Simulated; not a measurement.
**What do other settings change for glassy 43SiO2-23Al2O3-34BaO (mol %) (109 atoms)?**

Density of this cell: 3.76 g/cm³. The cell holds 109 atoms: 15 Si, 16 Al, 12 Ba and 66 O. Its edges and angles: a = 11.621 Å, b = 11.621 Å, c = 11.621 Å, α = 90.0°, β = 90.0°, γ = 90.0°. 109 atoms (15 Si, 16 Al, 12 Ba, 66 O) placed at random at 3.69 g/cm³, melted at 4000 K for 10 ps at fixed volume with the Morse and Coulomb pair potential with partial charges (Pedone, Malavasi, Menziani, Cormack and Segre, J. Phys. Chem. B 110, 11780 (2006)). Quenched from 4000 K to 300 K at 50 K/ps and fixed volume, held 10 ps at zero pressure.

Geometry: as built.

Reference run: Kohn-Sham DFT, PBE, PAW (set soft_2), plane waves, cutoff 420 eV, Γ point, fermi-dirac smearing of 0.025 eV.

- r.m.s. force component: 1.35 eV/Å
- pressure: 5.97 GPa
- gap (highest filled to lowest empty level): 3.081 eV
- SCF cycles: 10
- time: 33 s on 4 threads of Arm Neoverse V2, shared host

Q: Estimate how much each variant changes the results, and its time and memory.
- functional HSE06
- functional r2SCAN (500 eV)
- functional LDA
- functional PBE0
- functional PBEsol
- functional B3LYP

Differences are against the plane-wave reference (Kohn-Sham DFT, PBE, PAW (set soft_2), plane waves), whose r.m.s. force component is 1.35 eV/Å. Times are for 4 threads of Arm Neoverse V2, shared host. The reference's time includes grids, which some other runs skip.

| run | Δ force, r.m.s. (meV/Å) | share of r.m.s. force (%) | Δ pressure (GPa) | Δ gap (eV) | cycles | time | host memory (GiB) |
| --- | --- | --- | --- | --- | --- | --- | --- |
| reference | - | - | - | - | 10 | 33 s | 2.2 |
| functional HSE06 | 168 | 12.4 | -3.96 | 1.49 | 18 | 9 min | 5.6 |
| functional r2SCAN (500 eV) | 145 | 10.7 | -3.88 | 0.511 | 10 | 74 s | 4.6 |
| functional LDA | 161 | 11.9 | -7.14 | -0.185 | 10 | 30 s | 2.0 |
| functional PBE0 | 171 | 12.7 | -4.05 | 2.24 | 18 | 8.5 min | 5.6 |
| functional PBEsol | 48.8 | 3.62 | -3.18 | -0.0925 | 10 | 28 s | 2.1 |
| functional B3LYP | 173 | 12.8 | -1.95 | 1.84 | 17 | 7.6 min | 5.5 |

Among the changes of functional, dispersion, potentials or spin set against this reference, functional B3LYP moves the forces most, by 173 meV/Å r.m.s. (13 %). The gap changes by +1.49 eV with HSE06. 

[Hosts, paths, dates, database ids (printed as entryN), source tags and the programs' standing remarks are cut or masked in the printed files.]
